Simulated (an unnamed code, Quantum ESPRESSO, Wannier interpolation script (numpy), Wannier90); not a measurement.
# Berry curvature and Hall response of VRu, part 2 of 3

Wanted: a Wannier model of VRu with spin–orbit coupling, checked against the run, and its Hall response.

unnamed code; PBE, plane waves, spinors with spin–orbit coupling; Wannier interpolation.

So far. Step 2 (SCF on spinors): The largest moment ends at 0.23 μB, far under the largest typed one. Step 3 (Overlaps and projections): The run wrote the overlaps, projections and energies for the next step.

## (4) Sums over the zone

Level of this step: Wannier interpolation of PBE plane-wave DFT on spinors with spin-orbit coupling, norm-conserving fully relativistic potentials; rigid bands, intrinsic parts; majority spin along the axis (Wannier interpolation script (numpy)).

Now the model is summed over the zone. Several meshes show the convergence; the finer ones use the symmetry of the state to skip equivalent points.

A script picks the subspace from the projections, lowers the spread by a short descent, and takes spin and orbital operators from the orthonormalised projections. Pairs of states closer than 0.02 eV are damped in the spin and orbital sums (the key broadening serves the optics alone). Meshes are rounded to multiples of the Wannier mesh, and the results are averaged over the point group, which imposes its zeros and equalities. The tops of the windows are set anew from the energies on the Wannier mesh. Vectors are given as (σ_yz, σ_zx, σ_xy). The axis is that of the majority spin, which the programs print as a positive magnetization (up less down electrons); the magnetic moment of electrons points against their spin, so papers that count along it give the other sign.

The input, berry.in:

```
seed = w
model = projections
fermi_energy = 20.96642
temperature = 100
threads = 2
electrons = 13
moments = -0.000 0.000 0.227  -0.000 0.000 0.015
meshes = 20 20 20  40 40 40  60 60 60
reduce_mesh = true
outer_window = 12.78 64.70
frozen_window = 12.78 23.97
subspace_iterations = 15
spread_steps = 150
start = atomic
broadening = 0.05
plane = -0.0 -0.5 -0.5  0 1 0  0 0 1
plane_points = 61
node_window = 0.2
node_mesh = 14
tight_binding_limit = true
bands_file = bands.tsv
path = 0 0 0  0 0.5 0  0.5 0.5 0  0 0 0  0 0 0.5  0 0.5 0.5
check_window = 1.5
```

The run is started by

```sh
python berry.py berry.in
```

The log of the run:

```text
Wannier interpolation of Berry-phase quantities

 bands 87, functions 36, k-points 125 (5 5 5), neighbours 6
 states in the outer window: 64 to 70; frozen: 20 to 24
 subspace: Omega_I = 27.2415 A^2 after 15 iterations; least singular value of the projections 3.63e-02; spread descent 50 steps; share on the trial orbitals 0.9863
 total spread 44.1170 A^2
   n      centre (A)                     spread (A^2)
   1    1.4720    1.4720    1.5630     1.4972
   2    1.4720    1.4720    1.5630     1.4986
   3    1.4720    1.4720    1.5630     1.8826
   4    1.4720    1.4720    1.5630     1.8853
   5    1.4720    1.4720    1.5630     1.8236
   6    1.4720    1.4720    1.5630     1.8420
[...]
sums are averaged over 16 operations of the point group (8 with time reversal)
 Fermi level of the model for 13 electrons at 100 K: 20.9770 eV (+11 meV from the typed one)

 bands on the path within 1.5 eV of the Fermi level: miss against the run's own, r.m.s. 27.2 meV, largest 154 meV (1205 levels)
 model ready after 22 s

 anomalous Hall conductivity at the Fermi level (S/cm)
   mesh            T = 0: yz          zx          xy    |  T: yz          zx          xy       seconds   points summed
   20   20   20          0.0         0.0      -267.7  |         0.0         0.0      -222.1      11.6      8000
   40   40   40          0.0         0.0      -259.4  |         0.0         0.0      -659.2      13.8      9375
   60   60   60          0.0         0.0      -187.9  |         0.0         0.0      -358.4      35.5     24500
 mesh 20 20 20: spin Hall z:xy x:yz y:zx      92.9    -562.0    -439.8; orbital    5475.9    3949.1    3940.0; Nernst   0.000   0.000   0.938
 mesh 40 40 40: spin Hall z:xy x:yz y:zx     107.0    -278.9    -173.9; orbital    5399.3    4383.4    4151.2; Nernst   0.000   0.000  -4.361
 mesh 60 60 60: spin Hall z:xy x:yz y:zx     110.9    -217.8     -36.4; orbital    5448.1    4326.4    4104.1; Nernst   0.000   0.000   1.935
 without the off-diagonal position elements, mesh 40 40 40, at T:         0.0         0.0      -658.9
 largest part removed by the averaging on the shifted mesh 20 20 20 (noise of model and mesh): ahc 46, shc 492, ohc 498

 at the Fermi level, T = 100 K: states below 12.999, density of states 3.609 /eV a cell
 anomalous Nernst conductivity yz zx xy (A/(m K)):     0.000     0.000     1.935
 plasma energies xx yy zz (eV):    6.202    6.202    5.516
 spin moment of the model (muB):    0.000    0.000    0.299
 orbital moment about the atoms (muB):   0.0000   0.0000  -0.0016
 spin Hall conductivity ((hbar/e) S/cm); rows current, columns field
   x         0.0        0.0        0.0
             0.0        0.0     -217.8
             0.0       36.4        0.0
   y         0.0        0.0      217.8
             0.0        0.0        0.0
           -36.4        0.0        0.0
   z         0.0      110.9        0.0
          -110.9        0.0        0.0
             0.0        0.0        0.0
 orbital (atom-centred) Hall conductivity ((hbar/e) S/cm); rows current, columns field
   x         0.0        0.0        0.0
             0.0        0.0     4326.4
             0.0    -4104.1        0.0
   y         0.0        0.0    -4326.4
             0.0        0.0        0.0
          4104.1        0.0        0.0
   z         0.0     5448.1        0.0
         -5448.1        0.0        0.0
             0.0        0.0        0.0
[...]
curvature map on 61 x 61 points: largest |Omega| x y z (A^2)        0.0      490.0       79.8

 touching points of neighbouring bands within 0.2 eV: 40 found (14 s; the search isn't exhaustive)
    k (fractional)              lower band  E-EF (eV)  Chern number
   0.5000   0.1665  -0.2642       14       0.180 line or unresolved
   0.1665   0.5000  -0.2642       14       0.180 line or unresolved
  -0.2018  -0.2048   0.5000       13       0.159 line or unresolved
  -0.2843   0.0000  -0.1946       14      -0.051 line or unresolved
   0.0000  -0.2843  -0.1946       14      -0.051 line or unresolved
  -0.1665  -0.4989   0.2642       14       0.180 line or unresolved
  -0.4989  -0.1665   0.2642       14       0.180 line or unresolved
  -0.1873  -0.5000  -0.1629       13      -0.088 line or unresolved
  -0.5000  -0.1873  -0.1629       13      -0.088 line or unresolved
  -0.1435   0.2162   0.5000       13      -0.032 line or unresolved
   0.2162  -0.1435  -0.5000       13      -0.032 line or unresolved
   0.1873  -0.5000  -0.1629       13      -0.088 line or unresolved
  -0.5000   0.1873  -0.1629       13      -0.088 line or unresolved
  -0.1969  -0.4349   0.1551       13      -0.004 line or unresolved
  -0.4349  -0.1969   0.1551       13      -0.004 line or unresolved
   0.2224  -0.1245  -0.5000       15       0.069 line or unresolved
  -0.1245   0.2224   0.5000       15       0.069 line or unresolved
  -0.2023   0.0000   0.2087       14       0.164 line or unresolved
   0.0000  -0.2023   0.2087       14       0.164 line or unresolved
   0.2159  -0.1483   0.5000       13      -0.015 line or unresolved
  -0.1483   0.2159   0.5000       13      -0.015 line or unresolved
  -0.2023   0.0000  -0.2087       14       0.164 line or unresolved
   0.0000  -0.2023  -0.2087       14       0.164 line or unresolved
  -0.1969   0.4349   0.1551       13      -0.004 line or unresolved
   0.4349  -0.1969   0.1551       13      -0.004 line or unresolved
  -0.4918  -0.2122   0.0000       14       0.083 line or unresolved
  -0.2122  -0.4918   0.0000       14       0.083 line or unresolved
   0.1417   0.2164  -0.5000       13      -0.038 line or unresolved
   0.2164   0.1417  -0.5000       13      -0.038 line or unresolved
   0.1069   0.2231  -0.5000       15       0.014 line or unresolved
   0.2231   0.1069  -0.5000       15       0.014 line or unresolved
   0.0000  -0.5000  -0.2824       15       0.070 line or unresolved
  -0.5000   0.0000  -0.2824       15       0.070 line or unresolved
   0.2023   0.0000  -0.2087       14       0.164 line or unresolved
   0.0000   0.2023  -0.2087       14       0.164 line or unresolved
  -0.0603  -0.4740  -0.5000       11       0.104 line or unresolved
  -0.4740  -0.0603  -0.5000       11       0.104 line or unresolved
   0.0000   0.2843  -0.1946       14      -0.051 line or unresolved
   0.2843   0.0000  -0.1946       14      -0.051 line or unresolved
   0.2334   0.2168   0.0000       13       0.064 line or unresolved

 done after 114 s
```

Run time: 1.9 min. Hardware: 2 threads of Arm Neoverse V1, shared host; peak memory 0.57 GiB.

The model follows the run's bands within 1.5 eV of the Fermi energy to 27 meV r.m.s. and 154 meV at worst, inside the 50 and 400 meV that were set as limits.

Wannier model against the run's bands. Electronic bands along the path, in eV, zero at the Fermi level of the self-consistent run; # counts the bands kept:

| point | #10 | #11 | #12 | #13 | #14 | #15 | #16 | #17 |
| --- | --- | --- | --- | --- | --- | --- | --- | --- |
| Γ | -2.17 | -1.74 | -1.67 | 0.34 | 0.47 | 0.94 | 1.08 | 2.16 |
| 0.47 of the way | -1.93 | -1.80 | -1.76 | -0.21 | -0.07 | 0.62 | 0.76 | 0.87 |
| X | -2.11 | -1.79 | -1.64 | -0.95 | -0.94 | -0.72 | -0.46 | -0.33 |
| 0.47 of the way | -2.93 | -1.64 | -1.53 | 0.13 | 0.19 | 0.27 | 0.36 | 1.58 |
| M | 0.50 | 0.71 | 0.88 | 1.01 | 1.06 | 1.22 | 1.28 | 1.36 |
| 0.47 of the way | -2.40 | -2.26 | -2.26 | -0.10 | 0.11 | 0.46 | 0.67 | 0.69 |
| Γ | -2.17 | -1.74 | -1.67 | 0.34 | 0.47 | 0.94 | 1.08 | 2.16 |
| 0.47 of the way | -2.14 | -1.39 | -1.33 | -0.52 | -0.38 | 0.96 | 1.02 | 1.05 |
| Z | -1.97 | -1.96 | -1.81 | -0.69 | -0.67 | -0.20 | -0.13 | 0.07 |
| 0.53 of the way | -2.66 | -1.67 | -1.55 | -0.36 | -0.20 | 0.00 | 0.13 | 1.61 |
| R | -0.24 | 0.42 | 0.43 | 0.50 | 0.56 | 0.66 | 0.70 | 0.73 |

The same for DFT:

| point | #10 | #11 | #12 | #13 | #14 | #15 | #16 | #17 |
| --- | --- | --- | --- | --- | --- | --- | --- | --- |
| Γ | -2.17 | -1.74 | -1.67 | 0.34 | 0.47 | 0.94 | 1.08 | 2.16 |
| X | -2.11 | -1.81 | -1.66 | -0.95 | -0.94 | -0.69 | -0.43 | -0.31 |
| M | 0.49 | 0.68 | 0.84 | 0.85 | 0.90 | 1.07 | 1.12 | 1.24 |
| Γ | -2.17 | -1.74 | -1.67 | 0.34 | 0.47 | 0.94 | 1.08 | 2.16 |
| Z | -1.97 | -1.97 | -1.84 | -0.69 | -0.68 | -0.20 | -0.14 | 0.07 |
| R | -0.26 | 0.36 | 0.40 | 0.46 | 0.52 | 0.62 | 0.62 | 0.63 |

On the meshes from coarse to fine the Hall conductivity along the spin axis at 100 K reads -222, -659 and -358 S/cm. The last step changes it by about 84 %, so the sum is not converged.

On the meshes from coarse to fine the spin Hall component z:xy at 100 K reads 93, 107 and 111 (hbar/e) S/cm. The last step changes it by about 4 %.

T = 100 K, mesh [60, 60, 60]. Anomalous Hall conductivity, xy against shift of the Fermi energy, zero at the neutral filling:

| shift of the Fermi energy (eV) | anomalous Hall conductivity, xy (S/cm) |
| --- | --- |
| -1.50 | 61.4 |
| -1.40 | 24.9 |
| -1.35 | -34.9 |
| -1.25 | 55 |
| -1.20 | 47 |
| -1.10 | -9.4 |
| -1.00 | 3.3 |
| -0.95 | 8.3 |
| -0.85 | 6.6 |
| -0.75 | -4.2 |
| -0.70 | 4.1 |
| -0.60 | -1.4 |
| -0.55 | -3.7 |
| -0.45 | -0.3 |
| -0.35 | 9.1 |
| -0.30 | 18.1 |
| -0.20 | -41.7 |
| -0.10 | -0.1 |
| -0.05 | -146 |
| 0.00 | -358 |
| 0.05 | -1145 |
| 0.10 | -563 |
| 0.20 | -276 |
| 0.30 | 373 |
| 0.35 | -100 |
| 0.45 | -179 |
| 0.55 | 321 |
| 0.60 | 141 |
| 0.70 | 418 |
| 0.75 | -86.7 |
| 0.85 | 1.1 |
| 0.95 | -161 |
| 1.00 | 524 |
| 1.10 | 429 |
| 1.20 | 182 |
| 1.25 | 46.3 |
| 1.35 | 784 |
| 1.40 | 1151 |
| 1.50 | 49.2 |

T = 100 K, mesh [60, 60, 60]. Spin Hall conductivity, z:xy against shift of the Fermi energy, zero at the neutral filling:

| shift of the Fermi energy (eV) | spin Hall conductivity, z:xy ((hbar/e) S/cm) |
| --- | --- |
| -1.50 | -7.7 |
| -1.35 | 15.5 |
| -1.20 | -11.1 |
| -1.05 | -40.3 |
| -0.95 | -35.8 |
| -0.80 | -39.5 |
| -0.65 | -41 |
| -0.50 | -40.6 |
| -0.35 | -26.3 |
| -0.20 | 18.7 |
| -0.05 | 70.8 |
| 0.00 | 111 |
| 0.05 | 284 |
| 0.20 | 111 |
| 0.35 | 167 |
| 0.50 | 240 |
| 0.65 | 586 |
| 0.80 | 586 |
| 0.95 | 958 |
| 1.05 | 648 |
| 1.20 | 529 |
| 1.35 | 29.4 |
| 1.50 | -121 |

The orbital current is built from atom-centred L of all projected shells; its size, and at times its sign, hang on that choice and on the model.

T = 100 K, mesh [60, 60, 60]. Table of orbital Hall conductivity, z:xy by shift of the Fermi energy, zero at the neutral filling:

| shift of the Fermi energy (eV) | orbital Hall conductivity, z:xy ((hbar/e) S/cm) |
| --- | --- |
| -1.50 | 2952 |
| -1.40 | 2993 |
| -1.30 | 3142 |
| -1.20 | 3265 |
| -1.10 | 3314 |
| -1.00 | 3382 |
| -0.90 | 3487 |
| -0.80 | 3610 |
| -0.65 | 3810 |
| -0.55 | 3974 |
| -0.45 | 4137 |
| -0.35 | 4358 |
| -0.25 | 4591 |
| -0.15 | 4884 |
| -0.05 | 5236 |
| 0.00 | 5448 |
| 0.05 | 5683 |
| 0.15 | 5981 |
| 0.25 | 6308 |
| 0.35 | 6782 |
| 0.45 | 7326 |
| 0.55 | 8328 |
| 0.65 | 9021 |
| 0.80 | 9356 |
| 0.90 | 8783 |
| 1.00 | 6252 |
| 1.10 | 3550 |
| 1.20 | 2074 |
| 1.30 | 1918 |
| 1.40 | 2213 |
| 1.50 | 2508 |

Sign(Ω) log10(1 + |Ω|/Å²), Ω along z of the filled states over k along [0.0, 1.0, 0.0] and k along [0.0, 0.0, 1.0].

Ten even steps from '0' (-1.25) to '9' (0.79), each cell a mean:
```
664666666666411114666666666466
666566666665300003566666665666
566566665555433334555566665665
666566665456666666654566665666
876666664366666666663466666678
876666669766666666667966666678
666666699756666666657996666666
666666786666666666666687666666
666678966666666666666669876666
666699666666666666666666996666
666687666666666666666666786666
666687666666666666666666786666
666699666666666666666666996666
666678966666666666666669876666
666666786666666666666687666666
666666699756666666657996666666
876666669766666666667966666678
876666664366666666663466666678
666566665456666666654566665666
566566665555433334555566665665
666566666665300003566666665666
664666666666411114666666666466
```
Columns: k along [0.0, 1.0, 0.0] from -0.5 to 0.5; rows upwards: k along [0.0, 0.0, 1.0] from -0.5 to 0.5.

Touching points found near the Fermi energy:

| k1 | k2 | k3 | lower band of the model | E - EF (eV) | Chern number (0: line or unresolved) |
| --- | --- | --- | --- | --- | --- |
| 0.5 | 0.1665 | -0.2642 | 14 | 0.18 | 0 |
| 0.1665 | 0.5 | -0.2642 | 14 | 0.18 | 0 |
| -0.2018 | -0.2048 | 0.5 | 13 | 0.159 | 0 |
| -0.2843 | 0 | -0.1946 | 14 | -0.051 | 0 |
| 0 | -0.2843 | -0.1946 | 14 | -0.051 | 0 |
| -0.1665 | -0.4989 | 0.2642 | 14 | 0.18 | 0 |
| -0.4989 | -0.1665 | 0.2642 | 14 | 0.18 | 0 |
| -0.1873 | -0.5 | -0.1629 | 13 | -0.088 | 0 |
| -0.5 | -0.1873 | -0.1629 | 13 | -0.088 | 0 |
| -0.1435 | 0.2162 | 0.5 | 13 | -0.032 | 0 |
| 0.2162 | -0.1435 | -0.5 | 13 | -0.032 | 0 |
| 0.1873 | -0.5 | -0.1629 | 13 | -0.088 | 0 |
| -0.5 | 0.1873 | -0.1629 | 13 | -0.088 | 0 |
| -0.1969 | -0.4349 | 0.1551 | 13 | -0.004 | 0 |
| -0.4349 | -0.1969 | 0.1551 | 13 | -0.004 | 0 |
| 0.2224 | -0.1245 | -0.5 | 15 | 0.069 | 0 |
| -0.1245 | 0.2224 | 0.5 | 15 | 0.069 | 0 |
| -0.2023 | 0 | 0.2087 | 14 | 0.164 | 0 |
| 0 | -0.2023 | 0.2087 | 14 | 0.164 | 0 |
| 0.2159 | -0.1483 | 0.5 | 13 | -0.015 | 0 |
| -0.1483 | 0.2159 | 0.5 | 13 | -0.015 | 0 |
| -0.2023 | 0 | -0.2087 | 14 | 0.164 | 0 |
| 0 | -0.2023 | -0.2087 | 14 | 0.164 | 0 |
| -0.1969 | 0.4349 | 0.1551 | 13 | -0.004 | 0 |
| 0.4349 | -0.1969 | 0.1551 | 13 | -0.004 | 0 |
| -0.4918 | -0.2122 | 0 | 14 | 0.083 | 0 |
| -0.2122 | -0.4918 | 0 | 14 | 0.083 | 0 |
| 0.1417 | 0.2164 | -0.5 | 13 | -0.038 | 0 |
| 0.2164 | 0.1417 | -0.5 | 13 | -0.038 | 0 |
| 0.1069 | 0.2231 | -0.5 | 15 | 0.014 | 0 |
| 0.2231 | 0.1069 | -0.5 | 15 | 0.014 | 0 |
| 0 | -0.5 | -0.2824 | 15 | 0.07 | 0 |
| -0.5 | 0 | -0.2824 | 15 | 0.07 | 0 |
| 0.2023 | 0 | -0.2087 | 14 | 0.164 | 0 |
| 0 | 0.2023 | -0.2087 | 14 | 0.164 | 0 |
| -0.0603 | -0.474 | -0.5 | 11 | 0.104 | 0 |
| -0.474 | -0.0603 | -0.5 | 11 | 0.104 | 0 |
| 0 | 0.2843 | -0.1946 | 14 | -0.051 | 0 |
| 0.2843 | 0 | -0.1946 | 14 | -0.051 | 0 |
| 0.2334 | 0.2168 | 0 | 13 | 0.064 | 0 |

Lorentzian half width 0.05 eV; sound only where both levels lie in the frozen window. Table of interband conductivity by photon energy:

| photon energy (eV) | Re xx = Re yy (S/cm) | Re zz (S/cm) | Re xy (S/cm) | Im xy (S/cm) |
| --- | --- | --- | --- | --- |
| 0.000 | 3237 | 2497 | -91 | 0 |
| 0.500 | 3224 | 3128 | 33 | 26 |
| 1.000 | 3924 | 3334 | -24 | 28 |
| 1.500 | 7761 | 6542 | 29 | -127 |
| 2.000 | 10872 | 13643 | -9 | -3 |
| 2.500 | 11082 | 12937 | -55 | -36 |
| 3.000 | 12468 | 14387 | -38 | 75 |
| 3.500 | 13367 | 13639 | 22 | -58 |
| 4.000 | 9792 | 9429 | -47 | -17 |
| 4.500 | 9165 | 8976 | 6 | -24 |
| 5.000 | 6708 | 7463 | 2 | 6 |
| 5.500 | 5459 | 6038 | 5 | -8 |
| 6.000 | 4857 | 4461 | 118 | -76 |

(Continued in part 3 of 3.)

[Logs and program files are shortened in this print: banners, set-up blocks, solver, clock and traceback lines can be left out without a mark of their own.]

[Logs are printed without paths, hosts, clocks, repeated set-up lines and the standing remarks that a program may print on its own settings, such as how far it seeks lower states.]

[Hosts, paths, dates, database ids (printed as entryN), source tags and the programs' standing remarks are cut or masked in the printed files.]

[Where a cell is said to come from a database of computed structures, the database is the Materials Project.]

[Lattice constants of own cells that a recipe calls measured were typed without a cited source.]

[This study's Quantum ESPRESSO runs used version 7.5.]
